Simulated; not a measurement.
# LiF (Fm-3m): O_F, q = +1, part 2 of 2

How does the lattice of LiF (Fm-3m) respond to O_F at charge +1, and which states lie at the filling edge? The model is a cell of 54 host atoms with 1 F taken out and 1 O put in.

Plane-wave PAW DFT, PBEsol; relaxation and single points of a defect supercell at fixed charge in a uniform background.

So far: Set-up; Relaxing the atoms, PBEsol.

### 3. Levels and charges at this geometry

Level of this step: plane-wave PAW DFT, PBEsol; single point of a charged defect supercell on the structure relaxed with PBEsol; PAW set soft_1.

The relaxed structure is kept and the sampling changed to a 2×2×2 shifted mesh. This run also reports how far each state near the gap is spread, and the spin density at the nuclei.

The sampling is now a 2×2×2 shifted mesh.

Input file qp1_M2.point/input.yaml:

```yaml
crystal:
  checkpoint: "../qp1_M2.relax.run"
  host: checkpoint
total_charge: 1
basis:
  ecutwfc: 420
  xc_grid: 2
hamiltonian:
  xc: pbesol
  pseudopotentials: { kind: paw, paw: { folder: soft_1 }, xc_functional: pbe }
kpoints:
  mp_grid: { grid: [2, 2, 2], shift: [0.5, 0.5, 0.5] }
magnetization:
  spin_polarized: true
  initial_magnetization: 2
  spin_locking: { lock_magnetization: hard }
scf:
  occupations: { method: fermi_dirac, width: 0.01 }
  max_iter: 60
output:
  forces: true
  eigenvalues: true
  charged_corrections:
    epsilon: 2.09
    static_epsilon: 9.46
    defect_position: [0.5, 0.5, 0.5]
  eigenstates: { localisation: true }
  populations: true
  efg: {}
checkpoint:
  read: "../qp1_M2.relax.run"
  write: "../qp1_M2.point.run"
  compress: false
  write_wavefunctions: false
  write_every: 100000
```

Started as:

```bash
$ dft run input.yaml --threads 4 --pin off --max-ram 7536MiB --backend cpu --events-out ev --progress --plain --runs-dir out
```

Numbers of over 12 decimals in the logs are rounded to 6 here.

Log:

```text
[...]
crystal.checkpoint: the structure is that of <dir>, a `relax` run, at its step 6: its result, under pbesol at a charge of 1 e; 54 atoms read, 0 with a starting moment; crystal.structure_sha256 for this input is
[...]
Crystal: 54 atoms, lattice volume = 434.138 Å³
Basis set: ecut = 420 eV, 8441 PW (Γ), exchange–correlation on 120×120×120 points (8 copies of the dense FFT grid, shifted against one another)
Bands: 189, of which v1, the nominal top of the filled ones, is band 134 counted from 1 (133 counted from 0)
Symmetry: 1 space group operations
[...]
k-points: 4 of 8 (time reversal used)
[...]
Stability of the state it starts from, as read at its close in the collinear treatment: not read negative (Ritz values of 1 − χ₀K, real part plus size of imaginary part, from 0.62 to 1.1, by its mixing steps under no symmetry); [...]
Starting moments: Σ|m| = 2 μB on 54 of 54 sites; this step starts from the density that it was given
[...]
iter 1 solved again at ethr=7.45e-6 eV; its pass at ethr=3.10e-3 eV (dr2=2.00e-2 eV) is discarded
[...]
SCF iter   9: F=-26935.254995 eV  HF=-26935.254995 eV  |F-HF|=1.45e-9  |Δ(HF+E_count)|=   2.53e-7  Δρ=1.92e-6 (↑1.92e-6 ↓1.88e-6)  dr2=2.95e-8  dr2_m=2.59e-9  M=2.000 μB ∫|m|=2.089 μB  ethr=3.73e-11  ⟨swp⟩=11.6  Hψ=8097  notcnv=0
SCF 1 converged in 9 iterations: F = -26935.254995 eV  dr2 = 2.95e-8
[...]
SCF converged after 9 iterations
[...]
Magnetization: 2.0000 μB (135.0000 up, 133.0000 down)
Absolute magnetization: 2.0885 μB (∫|ρ↑−ρ↓|, with the PAW one-centre terms)
[...]
Per-site moments (μB) at R_I (Å): [(3.291905514839531e-5, 0.818372), (0.00591954, 0.822795), (0.000235872, 0.817823), [... 51 left out ...]
Free energy (F): -26935.254995 eV
[...]
Internal energy: -26935.254995 eV  (E = F + TS)
E sigma→0 (E₀):  -26935.254995 eV
Fermi energy:    1.429311 (↑ 5.651319, ↓ 1.429311) eV
[...]
--- Forces (eV/Å), atoms counted from 1 ---
  atom   1  Li     0.00084612    -0.00025894     0.00058444
  atom   2  F     -0.00044843    -0.00264736    -0.00426076
  [... 9 atoms left out ...]
  atom  12  F     -0.03290300     0.00071186     0.03586980
  [... 3 atoms left out ...]
  atom  16  F     -0.03712614     0.04050081     0.00091256
  [... 11 atoms left out ...]
  atom  28  O      0.00265400     0.00141271     0.00376376
  atom  29  Li     0.00774107     0.00593568    -0.01751678
  [... 2 atoms left out ...]
  atom  32  F      0.00036630     0.03676876    -0.03355869
  atom  33  Li     0.01238018    -0.01871875     0.00733167
  [... 1 atom left out ...]
  atom  35  Li     0.01617904    -0.00895550    -0.00820184
  [... 9 atoms left out ...]
  atom  45  Li    -0.01489453     0.00823639     0.00686990
  [... 1 atom left out ...]
  atom  47  Li    -0.01139018     0.02062153    -0.00944858
  [... 3 atoms left out ...]
  atom  51  Li    -0.01025182    -0.00707147     0.01693921
  [... 3 atoms left out ...]
  max |Σ_I F_I| component: 1.83e-6 eV/Å
--- PAW observables at the nuclei: V_zz in 10²¹ V/m², potentials from the cell's mean, atoms counted from 1 ---
  [... 22 lines on atoms farther from the defect left out ...]
  atom  12  F  V_zz =    +3.356723   η = 0.2438   by run symmetry: allowed
            electrostatic potential = -734.512732 V   contact ρ = 3115.520704 e/Å³   contact ρ_s (e/Å³): all electrons +0.032882, valence +0.145987
  [... 6 lines on atoms farther from the defect left out ...]
  atom  16  F  V_zz =    +3.481035   η = 0.2272   by run symmetry: allowed
[...]
atom  28  O  V_zz =   -25.496871   η = 0.0026   by run symmetry: allowed
[...]
atom  29  Li V_zz =    +0.071807   η = 0.1547   by run symmetry: allowed
[...]
atom  32  F  V_zz =    +3.594840   η = 0.2172   by run symmetry: allowed
[...]
atom  33  Li V_zz =    +0.064830   η = 0.1742   by run symmetry: allowed
[...]
atom  35  Li V_zz =    +0.071547   η = 0.1649   by run symmetry: allowed
[...]
atom  45  Li V_zz =    +0.072086   η = 0.1600   by run symmetry: allowed
[...]
atom  47  Li V_zz =    +0.068400   η = 0.1574   by run symmetry: allowed
[...]
atom  51  Li V_zz =    +0.069097   η = 0.1703   by run symmetry: allowed
[...]
--- Charged-cell corrections in eV (Makov–Payne, q = +1.000 e, ε = 2.090 of the electrons, 9.460 with the ions) ---
[...]
E_corr1          = +1.314032  (monopole, q²α_M/2εL)
  F Makov-Payne    = n/a  (the rows are of the electrons' constant alone; dft place-levels tells what screens the charge)
[...]
--- Band table (eV; the first three rows and the last of 8) ---
[...]
[... further k-points left out ...]
--- Löwdin populations: 54 sites ---
  site symbol       q [e]    m [muB]
     0     Li      2.2165     0.0001
     1      F      7.7114     0.0064
  [... 9 atoms left out ...]
    11      F      7.6734     0.0614
  [... 3 atoms left out ...]
    15      F      7.6715     0.0641
  [... 11 atoms left out ...]
    27      O      6.2805     1.5246
    28     Li      2.2221    -0.0036
  [... 2 atoms left out ...]
    31      F      7.6700     0.0663
    32     Li      2.2225    -0.0038
  [... 1 atom left out ...]
    34     Li      2.2221    -0.0036
  [... 9 atoms left out ...]
    44     Li      2.2221    -0.0036
  [... 1 atom left out ...]
    46     Li      2.2223    -0.0037
  [... 3 atoms left out ...]
    50     Li      2.2223    -0.0037
  [... 3 atoms left out ...]
  spilling = 0.005704 (of n_electrons = 268.000000)
```

Wall time 63 s (4 threads of Arm Neoverse V1, shared host); peak memory 1.9 GiB.

Under PBEsol at a 2×2×2 shifted mesh the largest force component on this structure is 0.04 eV/Å.

States next to the filling edge at the first k-point, on the run's own zero (eigenstates.tsv). The participation number counts the atoms that a state is spread over, of 54; bands count from 0.

| spin | band | energy (eV) | occupation | participation | largest share on | share |
| --- | --- | --- | --- | --- | --- | --- |
| down | 127 | 0.858 | 1.00 | 18.0 | F36 | 0.10 |
| down | 128 | 0.867 | 1.00 | 23.2 | F54 | 0.08 |
| down | 129 | 0.869 | 1.00 | 22.2 | F2 | 0.09 |
| down | 130 | 0.957 | 1.00 | 22.3 | F48 | 0.07 |
| down | 131 | 0.957 | 1.00 | 22.3 | F20 | 0.07 |
| down | 132 | 1.216 | 1.00 | 2.8 | O28 | 0.59 |
| down | 133 | 1.748 | 0.00 | 2.2 | O28 | 0.66 |
| down | 134 | 1.749 | 0.00 | 2.2 | O28 | 0.66 |
| down | 135 | 10.375 | 0.00 | 53.0 | Li19 | 0.02 |
| down | 136 | 11.389 | 0.00 | 52.4 | F2 | 0.02 |
| down | 137 | 11.759 | 0.00 | 50.8 | Li39 | 0.03 |
| up | 129 | 0.828 | 1.00 | 19.4 | F54 | 0.10 |
| up | 130 | 0.830 | 1.00 | 18.8 | F54 | 0.10 |
| up | 131 | 0.859 | 1.00 | 17.7 | F8 | 0.11 |
| up | 132 | 0.861 | 1.00 | 17.4 | F20 | 0.10 |
| up | 133 | 0.955 | 1.00 | 23.2 | F48 | 0.07 |
| up | 134 | 0.956 | 1.00 | 23.0 | F20 | 0.06 |
| up | 135 | 10.337 | 0.00 | 52.6 | O28 | 0.02 |
| up | 136 | 11.365 | 0.00 | 53.0 | F2 | 0.02 |
| up | 137 | 11.755 | 0.00 | 50.7 | Li39 | 0.03 |
| up | 138 | 11.807 | 0.00 | 44.0 | F12 | 0.04 |
| up | 139 | 11.813 | 0.00 | 43.9 | F16 | 0.04 |

Under PBEsol at the first k-point of a 2×2×2 shifted mesh, the highest filled state is spin down, spread over 3 of 54 atoms, and the lowest empty one, 0.53 eV above it, is spin down, spread over 2 of 54 atoms.

Valence electrons by atom (Löwdin), nearest atoms first, with the excess over far atoms of the same element, which can also hold differences between inequivalent host sites (the log counts sites from 0):

| atom | distance from the centre (Å) | electrons | excess |
| --- | --- | --- | --- |
| O28 | 0.01 | 6.280 | - |
| Li33 | 2.14 | 2.223 | 0.006 |
| Li51 | 2.15 | 2.222 | 0.005 |
| Li47 | 2.15 | 2.222 | 0.005 |
| Li35 | 2.15 | 2.222 | 0.005 |
| Li29 | 2.16 | 2.222 | 0.005 |
| Li45 | 2.17 | 2.222 | 0.005 |
| F32 | 2.76 | 7.670 | -0.046 |

The largest moments in the atoms' spheres: O28 1.35, F32 0.06, F16 0.06, F44 0.06, F12 0.06, F40 0.06 μB.

Isotropic hyperfine couplings from the contact spin densities (Fermi contact term with core polarisation, no dipolar part), the largest:

| atom | isotope | distance from the centre (Å) | contact spin density (e/Å³) | A (MHz) |
| --- | --- | --- | --- | --- |
| F32 | 19F | 2.76 | 0.0366 | 11.4 |
| F16 | 19F | 2.76 | 0.0349 | 10.9 |
| F44 | 19F | 2.77 | 0.0342 | 10.7 |
| F12 | 19F | 2.77 | 0.0329 | 10.3 |
| F40 | 19F | 2.78 | 0.0322 | 10.1 |
| F24 | 19F | 2.78 | 0.0320 | 10.0 |
| O28 | 17O | 0.01 | 0.215 | -9.6 |
| F10 | 19F | 2.84 | -0.00469 | -1.5 |
| F46 | 19F | 2.84 | -0.00466 | -1.5 |
| Li33 | 7Li | 2.14 | -0.0108 | -1.4 |

From the caveats of place-levels on the PBEsol run of this state at a 2×2×2 shifted mesh, each cut to its opening words:

- charge +1 (2 μB): how wide its charge is, is not read beside other atoms or cores, and a band state would take no correction
- charge +1 (2 μB): its alignment with the host at atomic sites is doubtful: the cell is too small to show whether the defect's potential has decayed: take a larger one

### 4. Outcome

```json
{
  "charge": "+1",
  "total moment": "2.00 μB, locked in the input",
  "energy gained in the first finished relaxation of this state as set up": "0.79 eV, from the randomly displaced start",
  "largest displacement from the ideal sites": "0.17 Å",
  "neighbours of O28": "Li 2.14, Li 2.15, Li 2.16, Li 2.16, Li 2.16, Li 2.16 Å",
  "correction by place-levels, image charge and alignment (PBEsol)": "0.29 eV",
  "move of O28 off its site": "0.01 Å",
  "highest filled state at the first k-point": "spin down, spread over 3 of 54 atoms",
  "lowest empty state at the first k-point": "0.53 eV above it, spin down, spread over 2 of 54 atoms",
  "largest moment in an atom's sphere": "1.35 μB on O28",
  "largest contact hyperfine coupling": "11.4 MHz (19F, F32)"
}
```

**Reading.** At charge +1 the cell relaxes by 0.79 eV from its start (a figure that depends in part on that start) in its first finished relaxation; after the last one (PBEsol) atoms stand up to 0.17 Å from the ideal sites; at the first k-point the highest filled state is spread over 3 of 54 atoms and the lowest empty one lies 0.53 eV above it. place-levels (PBEsol) holds charge +1 at 2 μB (lowest) and 0 μB (0.73 eV over the lowest), and puts (+1/0) at 0.70 eV above the valence top, with a gap of 9.06 eV. The energy fell by 0.794 eV from the randomly displaced start; against the sites as typed, Li45 ends farthest off, by 0.17 Å, once the mean shift is taken out. What this leaves open: the images are only 8.5 Å apart; PBEsol makes the gap too small and tends to spread out bound carriers.

[Logs are printed without paths, hosts, clocks, repeated set-up lines and the standing remarks that a program may print on its own settings, such as how far it seeks lower states.]

[Hosts, paths, dates, database ids (printed as entryN), source tags and the programs' standing remarks are cut or masked in the printed files.]

[A defect's name tells the site on which it was built; relaxed atoms can leave that site.]

[For some hosts the program warned that the k-mesh of the response run may be too coarse for force constants and the static dielectric constant; such warnings are not shown here.]
